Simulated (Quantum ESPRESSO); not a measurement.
# Bands by layer and vacuum level of the (100) face of LiPb (slab Li4Pb3), part 2 of 3

Wanted: the bands by layer, the work function or ionisation potential, and valence spectra of the (100) face of LiPb (slab Li4Pb3).

Quantum ESPRESSO 7.5; DFT, PBEsol, plane waves, ultrasoft GBRV pseudopotentials, scalar-relativistic (the session's first sound run).

So far, work function, upper face (eV): step 5 (planar potential and vacuum level) 2.84.

## (7) Bands by layer

The bands are solved at chosen points on the fixed potential, and their plane-wave coefficients give each state's share by layer.

bands.in

```
&control
  calculation = 'bands'
  prefix = 'pes'
  outdir = './tmp'
  pseudo_dir = './pp'
  verbosity = 'high'
/
&system
  ibrav = 0
  nat = 7
  ntyp = 2
  ecutwfc = 40.0
  ecutrho = 200.0
  occupations = 'smearing'
  nbnd = 37
  smearing = 'fd'
  degauss = 0.00367
/
&electrons
  conv_thr = 4.2e-08
  mixing_beta = 0.3
  electron_maxstep = 120
  mixing_mode = 'local-TF'
  diago_full_acc = .true.
/
ATOMIC_SPECIES
Li 6.9400 li_pbesol_v1.4.uspp.F.UPF
Pb 207.2000 pb_pbesol_v1.uspp.F.UPF
CELL_PARAMETERS angstrom
 3.541842850 0.000000000 0.000000000
 0.000000000 3.541842850 0.000000000
 0.000000000 0.000000000 23.625529810
ATOMIC_POSITIONS crystal
Li 0.500000000 0.500000000 0.711493410
Pb 1.000000000 1.000000000 0.647593950
Li 0.500000000 0.500000000 0.574957960
Pb 1.000000000 1.000000000 0.500000000
Li 0.500000000 0.500000000 0.425042040
Pb 1.000000000 1.000000000 0.352406050
Li 0.500000000 0.500000000 0.288506590
K_POINTS crystal
48
 0.50000000 0.50000000 0.00000000 1
 0.47500000 0.47500000 0.00000000 1
 0.45000000 0.45000000 0.00000000 1
 0.42500000 0.42500000 0.00000000 1
 0.40000000 0.40000000 0.00000000 1
 0.37500000 0.37500000 0.00000000 1
 ! [... 40 more points ...]
 0.50000000 0.42857143 0.00000000 1
 0.50000000 0.46428571 0.00000000 1
```

Command:

```sh
> OMP_NUM_THREADS=1 mpirun -n 4 pw.x -nk 4 -in bands.in > bands.out
```

Wall time 2.1 min (4 MPI ranks of Intel Xeon Platinum 8488C (Sapphire Rapids), shared host).

A(k,E), total over k along the path and E. Zero: Fermi level.

Ten even steps from '_' (0.0 eV⁻¹) to '@' (5.6 eV⁻¹), each cell a mean:
```
++%%@@--::::..::..--****%%##**++--::::______..::--==##@@##++
@@##--::__..::__--****######++--::..::++======##%%++----##@@
--..__..::__..--==++%%**--++==::..::::__::------..::____..--
__::..____::__::**%%==____..==--::____..::::....--......::__
____..____..====**++::::--::----____::..________::..::..____
______::..::++%%**..________..----::______________--::______
::::____==++++**::::::______::==--____________..::--::::::::
__..--++++##**::____..::::::..__--..__..::::::::__..--==..__
++++++++****==::________________::----..__________..==::==++
....--##%%--__..::..__________..--++..__________::::..++--..
******++::::..____..::::::::::..__::--..::::--::..::::::++**
****--______..::__________________::**==......::--::----++**
________________::::..______..::::..::--------::------::..__
____________________..::::::..________::========--..________
________________________________________..::..______________
____________________________________________________________
____________________________________________________________
____________________________________________________________
--::____________________________________________________::--
::::::..____________________________________________::::::::
--::--::..______________________________________..::::--::--
__::----::::____________________________::::::::..::::--::__
```
Columns: k along the path (Å⁻¹) from 0 to 3.03; rows upwards: E (eV) from -7.7 to 3.07.

A(k,E), top over k along the path and E. Zero: Fermi level.

Values in eV⁻¹, 12 rows by 16 columns, each cell a mean:
```
1.26 0.92 0.33 0.39 0.42 0.82 1.20 0.95 0.51 0.41 0.61 0.49 0.91 1.15 1.18 1.25
0.47 0.11 0.33 0.25 0.83 1.22 0.53 0.72 0.45 0.41 0.39 0.75 0.68 0.27 0.13 0.47
0.05 0.31 0.09 0.67 1.09 0.52 0.43 0.58 0.42 0.28 0.23 0.04 0.05 0.41 0.29 0.05
0.21 0.13 0.70 1.04 0.68 0.34 0.28 0.32 0.75 0.17 0.04 0.09 0.28 0.57 0.37 0.21
0.49 0.71 1.12 0.83 0.15 0.06 0.12 0.08 0.25 0.47 0.34 0.30 0.11 0.14 0.57 0.48
0.86 1.06 0.57 0.14 0.28 0.37 0.36 0.37 0.37 0.60 0.17 0.19 0.21 0.26 0.54 0.87
0.47 0.20 0.03 0.12 0.20 0.10 0.06 0.07 0.17 0.41 0.60 0.29 0.37 0.57 0.55 0.47
0.03 0.02 0.01 0.01 0.02 0.14 0.19 0.17 0.06 0.02 0.37 0.64 0.54 0.22 0.04 0.03
0.02 0.01 0.01 0.00 0.01 0.01 0.01 0.01 0.01 0.01 0.02 0.03 0.02 0.01 0.01 0.02
0.07 0.02 0.01 0.00 0.00 0.00 0.00 0.00 0.00 0.00 0.01 0.01 0.01 0.01 0.02 0.07
0.61 0.28 0.02 0.00 0.00 0.00 0.00 0.00 0.00 0.00 0.01 0.01 0.01 0.07 0.30 0.61
0.27 0.55 0.35 0.03 0.00 0.00 0.00 0.00 0.00 0.00 0.10 0.23 0.26 0.47 0.54 0.27
```
Columns: k along the path (Å⁻¹) from 0 to 3.03; rows upwards: E (eV) from -7.7 to 3.07.

A(k,E), middle over k along the path and E. Zero: Fermi level.

Ten even steps from '_' (0.00 eV⁻¹) to '@' (2.34 eV⁻¹), each cell a mean:
```
**@@@@--..____..__..==::::--::--::....______..::::::==@@%%**
@@**::..________::++--++##**++::..____::......==++==::::**@@
::..____..____..==--**++::==--..________..::::::..::____..::
__..______..__::==++==______::..______..::......--........__
____..______--====++________::::____....________::..::..____
______..__::++++**..________..::--..______________::::______
==--____==++--**::::..______..==--______________..::..::--==
__..++**++==**::______......____::..__..........__..--++::__
**##****--**==..________________..::..____________::**..++**
......==@@--____....____________::--..__________--::..**::..
::::++**::--::______..........____::--::----==--..----::--::
####==______::--__________________--****::....::--....::++##
________________----::______::----..::::------::..::--::..__
____________________::------::________--::::::----::________
________________________________________::--::______________
____________________________________________________________
____________________________________________________________
____________________________________________________________
--::____________________________________________________::--
....::..____________________________________________::::....
--::..::::______________________________________::--....::--
..::--....::__________________________..::------..__..--::..
```
Columns: k along the path (Å⁻¹) from 0 to 3.03; rows upwards: E (eV) from -7.7 to 3.07.

Peaks of A(k,E) at the labelled points: for each region the eleven nearest the zero at most, each over 6 % of that point's highest, and the highest may be left out; weight and spread sum the levels within three half widths or 0.3 eV, so near peaks share levels. Peaks of the spectral function, the first 40 of 81 rows:

```tsv
point	weight on	E (eV)	A (1/eV)	weight near the peak	rms spread of levels (eV)
M	total	-7.16	4.077	1	0
M	total	-6.64	4.112	1	0
M	total	-6	4.064	1	0
M	total	-2.62	8.165	2	0
M	total	-2.1	8.193	2	0
M	total	-1.16	8.015	2	0
M	total	0.06	4.023	1	0
M	total	1.86	4.404	1	0
M	total	2.32	8.261	3	0.082
M	total	2.46	6.489	5	0.186
M	total	2.72	8.673	3	0.116
M	top	-7.16	0.787	0.187	0
M	top	-6.64	1.753	0.435	0
M	top	-6	1.083	0.264	0
M	top	-2.62	1.753	0.42	0
M	top	-2.1	3.333	0.826	0
M	top	-1.16	1.921	0.477	0
M	top	0.06	0.73	0.179	0
M	top	1.86	1.45	0.334	0
M	top	2.32	2.718	0.845	0.067
M	top	2.72	2.123	0.641	0.105
M	middle	-7.16	2.406	0.603	0
M	middle	-6.64	0.441	0.09	0
M	middle	-6	1.83	0.455	0
M	middle	-2.62	4.404	1.098	0
M	middle	-2.1	1.194	0.266	0
M	middle	-1.16	4.107	1.03	0
M	middle	0.06	2.443	0.612	0
M	middle	1.86	1.222	0.266	0
M	middle	2.3	2.556	1.201	0.092
M	middle	2.46	3.41	2.17	0.176
M	middle	2.72	4.181	1.644	0.121
Γ	total	-3.44	4.002	1	0
Γ	total	-2.1	3.984	1	0
Γ	total	-0.44	4.018	1	0
Γ	total	0.98	4.035	1	0
Γ	total	1.88	4.312	1	0
Γ	total	2.38	8.565	3	0.112
Γ	total	2.62	5.415	3	0.112
Γ	total	2.92	8.438	3	0.143
```

States with weight above 0.08 nearest the zero at M of the zone, within the window kept, -8.0 to 3.1 eV (levels that the program groups as degenerate share a row):

```tsv
E (eV)	weight, total	weight, top	weight, middle
-6.00	1.00	0.26	0.46
-2.62	2.00	0.42	1.10
-2.10	2.00	0.83	0.27
-1.17	2.00	0.48	1.03
0.05	1.00	0.18	0.61
1.86	1.00	0.33	0.27
2.27	1.00	0.27	0.42
2.33	1.00	0.42	0.10
2.47	1.00	0.15	0.68
2.71	2.00	0.49	0.97
```

States with weight above 0.08 nearest the zero at Γ of the zone, within the window kept, -8.0 to 3.1 eV (levels that the program groups as degenerate share a row):

```tsv
E (eV)	weight, total	weight, top	weight, middle
-3.44	1.00	0.20	0.57
-2.09	1.00	0.37	0.21
-0.44	1.00	0.34	0.30
0.97	1.00	0.41	0.12
1.88	1.00	0.34	0.21
2.39	2.00	0.42	1.10
2.63	1.00	0.10	0.03
2.93	2.00	0.82	0.28
```

States with weight above 0.08 nearest the zero at X of the zone, within the window kept, -8.0 to 3.1 eV (levels that the program groups as degenerate share a row):

```tsv
E (eV)	weight, total	weight, top	weight, middle
-7.62	1.00	0.26	0.47
-3.86	1.00	0.22	0.53
-3.50	1.00	0.43	0.10
-2.98	1.00	0.22	0.54
-2.21	1.00	0.20	0.58
-0.63	1.00	0.34	0.25
1.62	1.00	0.31	0.36
2.11	1.00	0.39	0.19
2.29	1.00	0.47	0.05
```

## (8) With spin–orbit coupling: self-consistent run

This step: DFT, PBEsol, plane waves, norm-conserving PseudoDojo pseudopotentials, with spin-orbit coupling (Quantum ESPRESSO 7.5).

Spin–orbit coupling splits and shifts levels of heavy atoms, so the bands are solved again with spinors.

scf.in

```
&control
  calculation = 'scf'
  prefix = 'pes'
  outdir = './tmp'
  pseudo_dir = './pp'
  tprnfor = .true.
/
&system
  ibrav = 0
  nat = 7
  ntyp = 2
  ecutwfc = 74.0
  ecutrho = 296.0
  occupations = 'smearing'
  nbnd = 74
  smearing = 'fd'
  degauss = 0.00367
  noncolin = .true.
  lspinorb = .true.
/
&electrons
  conv_thr = 4.2e-08
  mixing_beta = 0.3
  electron_maxstep = 120
  mixing_mode = 'local-TF'
/
ATOMIC_SPECIES
Li 6.9400 Li.upf
Pb 207.2000 Pb.upf
CELL_PARAMETERS angstrom
 3.541842850 0.000000000 0.000000000
 0.000000000 3.541842850 0.000000000
 0.000000000 0.000000000 23.625529810
ATOMIC_POSITIONS crystal
Li 0.500000000 0.500000000 0.711493410
Pb 1.000000000 1.000000000 0.647593950
Li 0.500000000 0.500000000 0.574957960
Pb 1.000000000 1.000000000 0.500000000
Li 0.500000000 0.500000000 0.425042040
Pb 1.000000000 1.000000000 0.352406050
Li 0.500000000 0.500000000 0.288506590
K_POINTS automatic
10 10 1 0 0 0
```

Command:

```sh
> OMP_NUM_THREADS=1 mpirun -n 4 pw.x -nk 4 -in scf.in > scf.out
```

The job ended after 7.6 min (4 MPI ranks; 30 min of CPU time).

This step gave:

| Property | Result |
| --- | --- |
| free energy | -6504.9272 eV |
| Fermi energy | 2.569 eV |

## (9) With spin–orbit coupling: planar potential

pp.in

```
&inputpp
  prefix = 'pes'
  outdir = './tmp'
  filplot = 'v.dat'
  plot_num = 11
/
```

average.in

```
1
v.dat
1.0
400
3
3.779
```

Command:

```sh
> OMP_NUM_THREADS=1 pp.x -in pp.in > pp.out
> OMP_NUM_THREADS=1 average.x < average.in > average.out
```

Wall time 2.7 s (1 MPI rank).

Numbers from this step:

- work function, upper face: 2.724 eV
- work function, lower face: 2.724 eV

The planar mean, electrostatic potential oscillates, so the rows of the table below give means over windows of 1.06 Å about each position, cut where the curve ends. Its maxima inside the range that stand out by 2 % of the span (Å: eV): 9.5: -0.695, 10.6: -0.650, 13.1: -0.650, 14.1: -0.695. Its minima: 8.3: -11.0, 10.0: -1.60, 11.8: -11.0, 13.6: -1.60, 15.3: -11.0.

From the Fermi level. Planar mean, electrostatic potential against z; means over each step:

```tsv
z (Å)	planar mean, electrostatic potential (eV)
0.53	2.72
1.59	2.72
2.65	2.72
3.71	2.69
4.77	2.51
5.83	1.36
6.89	-1.66
7.95	-7.81
9.01	-4.69
10.07	-1.14
11.13	-4.77
12.19	-7.56
13.25	-1.18
14.31	-2.38
15.37	-9.23
16.43	-2.56
17.49	0.505
18.55	2.35
19.61	2.67
20.67	2.72
21.73	2.72
22.79	2.72
```

## (10) With spin–orbit coupling

The bands are solved at chosen points on the fixed potential.

Edit bands.in of step 7 so:

```diff
@@ -11,8 +11,10 @@
   ntyp = 2
-  ecutwfc = 40.0
-  ecutrho = 200.0
+  ecutwfc = 74.0
+  ecutrho = 296.0
   occupations = 'smearing'
-  nbnd = 37
+  nbnd = 74
   smearing = 'fd'
   degauss = 0.00367
+  noncolin = .true.
+  lspinorb = .true.
 /
@@ -26,4 +28,4 @@
 ATOMIC_SPECIES
-Li 6.9400 li_pbesol_v1.4.uspp.F.UPF
-Pb 207.2000 pb_pbesol_v1.uspp.F.UPF
+Li 6.9400 Li.upf
+Pb 207.2000 Pb.upf
 CELL_PARAMETERS angstrom
@@ -41,3 +43,3 @@
 K_POINTS crystal
-48
+61
  0.50000000 0.50000000 0.00000000 1
@@ -48,4 +50,4 @@
  0.37500000 0.37500000 0.00000000 1
- ! [... 40 more points ...]
- 0.50000000 0.42857143 0.00000000 1
- 0.50000000 0.46428571 0.00000000 1
+ ! [... 53 more points ...]
+ 0.50000000 0.47500000 0.00000000 1
+ 0.50000000 0.50000000 0.00000000 1
```

Command:

```sh
> OMP_NUM_THREADS=1 mpirun -n 4 pw.x -nk 4 -in bands.in > bands.out
```

Run time: 8.7 min. Hardware: 4 MPI ranks; 35 min of CPU time.

The electronic bands at the labelled points (eV, zero at the Fermi level; # counts the bands kept):

```tsv
point	#7	#8	#9	#10	#11	#12	#13	#14
M	-2.01	-2.01	-1.72	-1.72	-0.76	-0.76	0.25	0.25
halfway	-0.41	-0.41	-0.37	-0.37	-0.01	-0.01	0.06	0.06
Γ	0.82	0.82	1.23	1.23	2.28	2.28	2.33	2.33
halfway	-0.88	-0.88	-0.36	-0.36	0.19	0.19	1.54	1.54
X	-2.13	-2.13	-0.68	-0.68	1.49	1.49	2.06	2.06
halfway	-1.33	-1.33	-0.06	-0.06	0.07	0.07	0.77	0.77
M	-2.01	-2.01	-1.72	-1.72	-0.76	-0.76	0.25	0.25
```

Of the bands kept, 8 cross the Fermi level on this path (spinor bands, one electron each).

## (11) With LDA: self-consistent run

This step: DFT, LDA, plane waves, ultrasoft GBRV pseudopotentials, scalar-relativistic (Quantum ESPRESSO 7.5).

The run is repeated with LDA on the same cell, to see how much the levels hang on the functional.

Edit scf.in of step 8 so:

```diff
@@ -11,10 +11,8 @@
   ntyp = 2
-  ecutwfc = 74.0
-  ecutrho = 296.0
+  ecutwfc = 40.0
+  ecutrho = 200.0
   occupations = 'smearing'
-  nbnd = 74
+  nbnd = 37
   smearing = 'fd'
   degauss = 0.00367
-  noncolin = .true.
-  lspinorb = .true.
 /
@@ -27,4 +25,4 @@
 ATOMIC_SPECIES
-Li 6.9400 Li.upf
-Pb 207.2000 Pb.upf
+Li 6.9400 li_lda_v1.4.uspp.F.UPF
+Pb 207.2000 pb_lda_v1.uspp.F.UPF
 CELL_PARAMETERS angstrom
```

Command:

```sh
> OMP_NUM_THREADS=1 mpirun -n 4 pw.x -nk 4 -in scf.in > scf.out
```

The job ended after 52 s (4 MPI ranks; 3.4 min of CPU time).

Numbers from this step:

```yaml
free_energy: -7474.7147 eV
fermi_energy: 2.325 eV
```

## (12) With LDA: planar potential

pp.in is that of step 9.

average.in is that of step 9.

Command:

```sh
> OMP_NUM_THREADS=1 pp.x -in pp.in > pp.out
> OMP_NUM_THREADS=1 average.x < average.in > average.out
```

Run time: 3.1 s. Hardware: 1 MPI rank.

Numbers from this step:

| Property | Result |
| --- | --- |
| work function, upper face | 2.936 eV |
| work function, lower face | 2.936 eV |

(Part 2 of 3 ends here.)

[Logs are printed without paths, hosts, clocks, repeated set-up lines and the standing remarks that a program may print on its own settings, such as how far it seeks lower states.]

[Hosts, paths, dates, database ids (printed as entryN), source tags and the programs' standing remarks are cut or masked in the printed files.]

[Maps of the electrostatic potential energy from the unnamed code leave out the sawtooth potential of an applied field or a dipole correction, so their vacuum need not be flat; work functions include it.]
